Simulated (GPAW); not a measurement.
InF3 (R-3c), treated twice.

```xyz
8
Lattice="2.6021 1.5023 4.9075 -2.6021 1.5023 4.9075 0.0000 -3.0047 4.9075" Properties=species:S:1:pos:R:3 pbc="T T T"
In    0.0000    0.0000    7.3613
In    0.0000    0.0000    0.0000
F    -0.9219    1.4079    6.1344
F     1.6802    0.0945    6.1344
F     0.7583    1.5023    8.5881
F    -1.6802   -0.0945    8.5881
F     0.9219   -1.4079    8.5881
F    -0.7583   -1.5023    6.1344
```

The cell and positions are those that the Materials Project relaxed with its own functionals (PBE, PBE+U or r2SCAN), kept fixed.

The first (GPAW, G0W0 on LDA, PAW, 4×4×4 mesh, 180 bands, screening to 78 eV, Godby-Needs plasmon pole) moved the gap on the mesh from 4.00 eV to 7.52 eV.

What gap does the second give (GPAW, G0W0 on LDA, extrapolated in the cutoff, PAW, 4×4×4 mesh, screening to 130 eV, Godby-Needs plasmon pole)?

7.46 eV, that is −0.06 eV from the first. 

These stock PAW sets were not made for GW.

In the G0W0, extrapolated in the cutoff run levels were corrected at 2 k points alone, so a gap called «on the mesh» is the least over those, and an edge elsewhere would be missed.

Wall times in the study that this comes from, which may hold more runs than are used here (GPAW, LDA, InF3, 8 atoms, cutoff 600 eV), all on 8 MPI ranks of Intel Xeon Platinum 8259CL at 2.50GHz (Skylake/Cascade Lake), shared host:

| run | k-mesh | bands | screening cutoff | frequencies | wall time |
| --- | --- | --- | --- | --- | --- |
| SCF | 6×6×6 | – | – | – | 44 s |
| states at fixed density | 4×4×4 | 397 | – | – | 1.9 min |
| G0W0 | 4×4×4 | 180 | 78 eV | plasmon pole | 8 min |
| G0W0 | 4×4×4 | – | 130 eV | plasmon pole | 28 min |

Each time is that of one step. Some steps read the files of earlier runs, which need not all be listed here.

[Paths, hosts, dates, memory and timing lines, banners, echoed tables and standing remarks are left out of the program output.]

[Logs are printed without paths, hosts, clocks, repeated set-up lines and the standing remarks that a program may print on its own settings, such as how far it seeks lower states.]

[Runs of the session that timed out or met a known fault of the program may be left out.]

[Hosts, paths, dates, database ids (printed as entryN), source tags and the programs' standing remarks are cut or masked in the printed files.]
